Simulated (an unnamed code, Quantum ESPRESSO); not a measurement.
**PrZn (Pm-3m): what goes wrong in a phonon run**

Wanted: the program's answer to mistakes in the inputs for PrZn (Pm-3m).

Calculated with Quantum ESPRESSO 7.5; DFT PBEsol, scalar-relativistic, plane waves, PseudoDojo norm-conserving, 4f in core pseudopotentials.

## 1. The starting structure

The structure is cubic, space group Pm-3m (No. 221). Conventional cell: a = 3.644 Å, b = 3.644 Å, c = 3.644 Å, α = 90.00°, β = 90.00°, γ = 90.00°. Pr has 8 Zn at 3.16 Å nearest. Nearest to Zn lie 8 Pr at 3.16 Å. Farther neighbours are not listed.

As a file:

```cif
data_structure
_symmetry_space_group_name_H-M 'Pm-3m'
_symmetry_Int_Tables_number 221
_cell_length_a 3.6437
_cell_length_b 3.6437
_cell_length_c 3.6437
_cell_angle_alpha 90.000
_cell_angle_beta 90.000
_cell_angle_gamma 90.000
_cell_volume 48.37
loop_
_atom_site_label
_atom_site_type_symbol
_atom_site_symmetry_multiplicity
_atom_site_Wyckoff_symbol
_atom_site_fract_x
_atom_site_fract_y
_atom_site_fract_z
_atom_site_occupancy
Pr1 Pr 1 a 0.00000 0.00000 0.00000 1
Zn1 Zn 1 b 0.50000 0.50000 0.50000 1
```

## 2. Ground state

Perturbation theory inherits every error of the wavefunctions, so the threshold is set near the limit of the arithmetic. Occupations are smeared.

Contents of scf.in:

```
&control
   calculation = 'scf'
   prefix = 'x'
   outdir = './tmp'
   pseudo_dir = './pseudo'
   tprnfor = .true.
   tstress = .true.
/
&system
   ibrav = 1
   celldm(1) = 6.88551261
   nat = 2
   ntyp = 2
   ecutwfc = 76.0
   input_dft = 'pbesol'
   occupations = 'smearing'
   smearing = 'mv'
   degauss = 0.02
/
&electrons
   conv_thr = 1.0d-12
   mixing_beta = 0.7
   electron_maxstep = 100
/
ATOMIC_SPECIES
 Pr    140.9077  Pr.upf
 Zn     65.3800  Zn.upf
ATOMIC_POSITIONS crystal
 Pr     0.000000000   0.000000000   0.000000000
 Zn     0.500000000   0.500000000   0.500000000
K_POINTS automatic
 8 8 8 0 0 0
```

Started as:

```sh
$ OMP_NUM_THREADS=1 mpirun -n 4 pw.x -nk 4 -in scf.in > scf.out
```

Output:

```text
[banners, grids, parts of the stress and lines that vanish by symmetry left out]
Program PWSCF v.7.5
     IMPORTANT: XC functional enforced from input :
     Exchange-correlation= PBESOL
                           (   1   4  10   8   0   0   0)
[...]
kinetic-energy cutoff     =      76.0000  Ry
     charge density cutoff     =     304.0000  Ry
     scf convergence threshold =      1.0E-12
[...]
Exchange-correlation= PBESOL
                           (   1   4  10   8   0   0   0)
[...]
48 Sym. Ops., with inversion, found
[...]
number of k points=    35  Marzari-Vanderbilt smearing, width (Ry)=  0.0200
[...]
End of self-consistent calculation
[...]
the Fermi energy is    12.5259 ev
!    total energy              =    -491.43258725 Ry
[...]
convergence has been achieved in  12 iterations
[...]
atom    1 type  1   force =     0.00000000    0.00000000    0.00000000
     atom    2 type  2   force =     0.00000000    0.00000000    0.00000000
     Total force =     0.000000     Total SCF correction =     0.000000
[...]
total   stress  (Ry/bohr**3)                   (kbar)     P=       -1.97
[...]
XML data file, charge density, pseudopotentials, collected wavefunctions

   JOB DONE.
```

Elapsed: 12 s, on 4 MPI ranks of Arm Neoverse V1, shared host.

This step gave:

```
volume per atom   : 24.19 Å³
pressure          : -0.1970 GPa
gap on the k-mesh : 0 eV
```

The cell stands at -0.20 GPa, close enough for phonons.

## 3. Zone-centre response

At q = 0 one unit cell holds all displacements; symmetry groups them into irreducible representations that are solved one by one. With smeared occupations no response to a homogeneous field can be asked.

Contents of ph.in:

```
phonons
&inputph
   prefix = 'x'
   outdir = './tmp'
   fildyn = 'g.dyn'
   tr2_ph = 1.0d-18
   alpha_mix(1) = 0.4
   nmix_ph = 8
/
0.000000000 0.000000000 0.000000000
```

Started as:

```sh
$ OMP_NUM_THREADS=1 mpirun -n 4 ph.x -nk 4 -in ph.in > ph.out
```

Output:

```text
[banners, grids, parts of the stress and lines that vanish by symmetry left out]
[banner, memory and clock lines left out]
Program PHONON v.7.5

     ./tmp/x.save/

     IMPORTANT: XC functional enforced from input :
     Exchange-correlation= PBESOL
                           (   1   4  10   8   0   0   0)
     Any further DFT definition will be discarded
     Please, verify this is what you really want

     G-vector sticks info

     Reading collected, re-writing distributed wavefunctions in ./tmp/

     Number and degeneracy of irreps per q-point
       N         xq(1)         xq(2)         xq(3)   N irreps
       1   0.000000000   0.000000000   0.000000000       2
        3   3

     Calculation of q =    0.0000000   0.0000000   0.0000000

     phonons

     bravais-lattice index     =            1
     lattice parameter (alat)  =       6.8855  a.u.
     unit-cell volume          =     326.4441 (a.u.)^3
     number of atoms/cell      =            2
     number of atomic types    =            2
     kinetic-energy cut-off    =      76.0000  Ry
     charge density cut-off    =     304.0000  Ry
     convergence threshold     =      1.0E-18
     beta                      =       0.4000
     number of iterations used =            8
     Exchange-correlation= PBESOL
                           (   1   4  10   8   0   0   0)

     celldm(1)=    6.88551  celldm(2)=    0.00000  celldm(3)=    0.00000
     celldm(4)=    0.00000  celldm(5)=    0.00000  celldm(6)=    0.00000

     crystal axes: (cart. coord. in units of alat)
               a(1) = (  1.0000  0.0000  0.0000 )
               a(2) = (  0.0000  1.0000  0.0000 )
               a(3) = (  0.0000  0.0000  1.0000 )

     reciprocal axes: (cart. coord. in units 2 pi/alat)
               b(1) = (  1.0000  0.0000  0.0000 )
               b(2) = (  0.0000  1.0000  0.0000 )
               b(3) = (  0.0000  0.0000  1.0000 )

     Atoms inside the unit cell:

     Cartesian axes

     site n.  atom      mass           positions (alat units)
        1  Pr    140.9077   tau(    1) = (    0.00000    0.00000    0.00000  )
        2  Zn     65.3800   tau(    2) = (    0.50000    0.50000    0.50000  )

     Computing dynamical matrix for
                    q = (   0.0000000   0.0000000   0.0000000 )

     49 Sym.Ops. (with q -> -q+G )

     G cutoff =  365.0786  (  29279 G-vectors)     FFT grid: ( 40, 40, 40)

     number of k points=    35  Marzari-Vanderbilt smearing, width (Ry)=  0.0200
                       cart. coord. in units 2pi/alat
        k(    1) = (   0.0000000   0.0000000   0.0000000), wk =   0.0039062
        k(    2) = (   0.0000000   0.0000000   0.1250000), wk =   0.0234375
        k(    3) = (   0.0000000   0.0000000   0.2500000), wk =   0.0234375
        [... further k-points left out ...]

     PseudoPot. # 1 for Pr read from file:
     ./pseudo/Pr.upf
     Pseudo is Norm-conserving + core correction, Zval = 11.0
     Using radial grid of 1772 points,  7 beta functions with:
                l(1) =   0
                l(2) =   0
                l(3) =   1
                l(4) =   1
                l(5) =   2
                l(6) =   2
                l(7) =   3

     PseudoPot. # 2 for Zn read from file:
     ./pseudo/Zn.upf
     Pseudo is Norm-conserving + core correction, Zval = 20.0
     Using radial grid of 1312 points,  6 beta functions with:
                l(1) =   0
                l(2) =   0
                l(3) =   1
                l(4) =   1
                l(5) =   2
                l(6) =   2

     Mode symmetry, O_h (m-3m)  point group:

     Atomic displacements:
     There are    2 irreducible representations

     Representation     1      3 modes -  To be done

     Representation     2      3 modes -  To be done

     Alpha used in Ewald sum =   2.8000

     Representation #   1 modes #   1   2   3

     Self-consistent Calculation
      thresh= 1.000E-02 alpha_mix =  0.400 |ddv_scf|^2 =  1.688E-05
      thresh= 4.108E-04 alpha_mix =  0.400 |ddv_scf|^2 =  5.443E-07
      thresh= 7.377E-05 alpha_mix =  0.400 |ddv_scf|^2 =  4.463E-08
      thresh= 2.113E-05 alpha_mix =  0.400 |ddv_scf|^2 =  1.529E-09
      thresh= 3.910E-06 alpha_mix =  0.400 |ddv_scf|^2 =  1.810E-11
      thresh= 4.254E-07 alpha_mix =  0.400 |ddv_scf|^2 =  1.747E-12
      thresh= 1.322E-07 alpha_mix =  0.400 |ddv_scf|^2 =  3.525E-14
      thresh= 1.877E-08 alpha_mix =  0.400 |ddv_scf|^2 =  5.482E-16
      thresh= 2.341E-09 alpha_mix =  0.400 |ddv_scf|^2 =  6.418E-17
      thresh= 8.011E-10 alpha_mix =  0.400 |ddv_scf|^2 =  2.964E-19

     End of self-consistent calculation

     Convergence has been achieved

     Representation #   2 modes #   4   5   6

     Self-consistent Calculation
      thresh= 1.000E-02 alpha_mix =  0.400 |ddv_scf|^2 =  6.265E-07
      thresh= 7.915E-05 alpha_mix =  0.400 |ddv_scf|^2 =  2.263E-08
      thresh= 1.504E-05 alpha_mix =  0.400 |ddv_scf|^2 =  1.505E-09
      thresh= 3.879E-06 alpha_mix =  0.400 |ddv_scf|^2 =  6.122E-11
      thresh= 7.824E-07 alpha_mix =  0.400 |ddv_scf|^2 =  8.606E-13
      thresh= 9.277E-08 alpha_mix =  0.400 |ddv_scf|^2 =  7.368E-14
      thresh= 2.714E-08 alpha_mix =  0.400 |ddv_scf|^2 =  2.167E-15
      thresh= 4.655E-09 alpha_mix =  0.400 |ddv_scf|^2 =  2.181E-17
      thresh= 4.670E-10 alpha_mix =  0.400 |ddv_scf|^2 =  2.397E-18
      thresh= 1.548E-10 alpha_mix =  0.400 |ddv_scf|^2 =  4.624E-20

     End of self-consistent calculation

     Convergence has been achieved

     Number of q in the star =    1
     List of q in the star:
          1   0.000000000   0.000000000   0.000000000

     Diagonalizing the dynamical matrix

     q = (    0.000000000   0.000000000   0.000000000 )

 **************************************************************************
     freq (    1) =      -0.734445 [THz] =     -24.498452 [cm-1]
     freq (    2) =      -0.734445 [THz] =     -24.498452 [cm-1]
     freq (    3) =      -0.734445 [THz] =     -24.498452 [cm-1]
     freq (    4) =       3.605626 [THz] =     120.270750 [cm-1]
     freq (    5) =       3.605626 [THz] =     120.270750 [cm-1]
     freq (    6) =       3.605626 [THz] =     120.270750 [cm-1]
 **************************************************************************

     Mode symmetry, O_h (m-3m)  point group:

     freq (   1-   3) =        -24.5  [cm-1]   --> T_1u G_15  G_4- I
     freq (   4-   6) =        120.3  [cm-1]   --> T_1u G_15  G_4- I
```

It took 3.5 min on 4 MPI ranks; 14 min of CPU time.

Numbers from this step:

- largest acoustic frequency at the zone centre before the sum rule: -24.5 cm⁻¹
- highest optical zone-centre mode (no LO-TO term): 120.3 cm⁻¹
- lowest optical zone-centre mode: 120.3 cm⁻¹

Optical modes; normalised displacements of the dynamical-matrix file. Modes at Γ, with each element's share of the kinetic energy:

```csv
mode,frequency (cm⁻¹),symmetry,Pr %,Zn %
1,120.3,T1u,37,63
2,120.3,T1u,37,63
3,120.3,T1u,37,63
```

Displacements in mode 2 (120.3 cm⁻¹), the largest set to 1:
```
Pr1  0.00  0.00 -0.52
Zn2  0.00  0.00  1.00
```

The acoustic modes at Γ come out as far as 24.5 cm⁻¹ from zero, where they should vanish, a sizeable error of basis and grid or of the response kernel of this functional.

## 4. Linear response at Γ: a field response of a metal

It starts from a fresh copy of the ground state of step 2.

Edit ph.in of step 3 so:

```diff
@@ -4,4 +4,5 @@
    outdir = './tmp'
-   fildyn = 'g.dyn'
+   fildyn = 'b.dyn'
    tr2_ph = 1.0d-18
+   epsil = .true.
    alpha_mix(1) = 0.4
```

Output:

```text
[banner, memory and clock lines left out]
Program PHONON v.7.5

     ./tmp/x.save/

     IMPORTANT: XC functional enforced from input :
     Exchange-correlation= PBESOL
                           (   1   4  10   8   0   0   0)
     Any further DFT definition will be discarded
     Please, verify this is what you really want

     G-vector sticks info

     Reading collected, re-writing distributed wavefunctions in ./tmp/

 %%%%%%%%%%%%%%%%%%%%%%%%%%%%%%%%%%%%%%%%%%%%%%%%%%%%%%%%%%%%%%%%%%%%%%%%%%%%%%
     Error in routine phq_readin (1):
     no elec. field with metals
 %%%%%%%%%%%%%%%%%%%%%%%%%%%%%%%%%%%%%%%%%%%%%%%%%%%%%%%%%%%%%%%%%%%%%%%%%%%%%%

     stopping ...
[abort message of the MPI launcher left out]
[abort message of the MPI launcher left out]

```

Wall time 0.83 s (4 MPI ranks).

The program refused the input: “Error in routine phq_readin (1): no elec. field with metals”.

The fault: a field response of a metal.

A metal screens a static field, so ε∞ and Born charges aren't defined; the key has to go.

## 5. What came out

| Item | Value |
| --- | --- |
| A field response of a metal (ph.x) | refused: Error in routine phq_readin (1): no elec. field with metals |

In words: An error message ends the chain for a field response of a metal.

[Host names and launcher messages were left out of these logs when they were recorded.]

[Logs are printed without paths, hosts, clocks, repeated set-up lines and the standing remarks that a program may print on its own settings, such as how far it seeks lower states.]

[Hosts, paths, dates, database ids (printed as entryN), source tags and the programs' standing remarks are cut or masked in the printed files.]
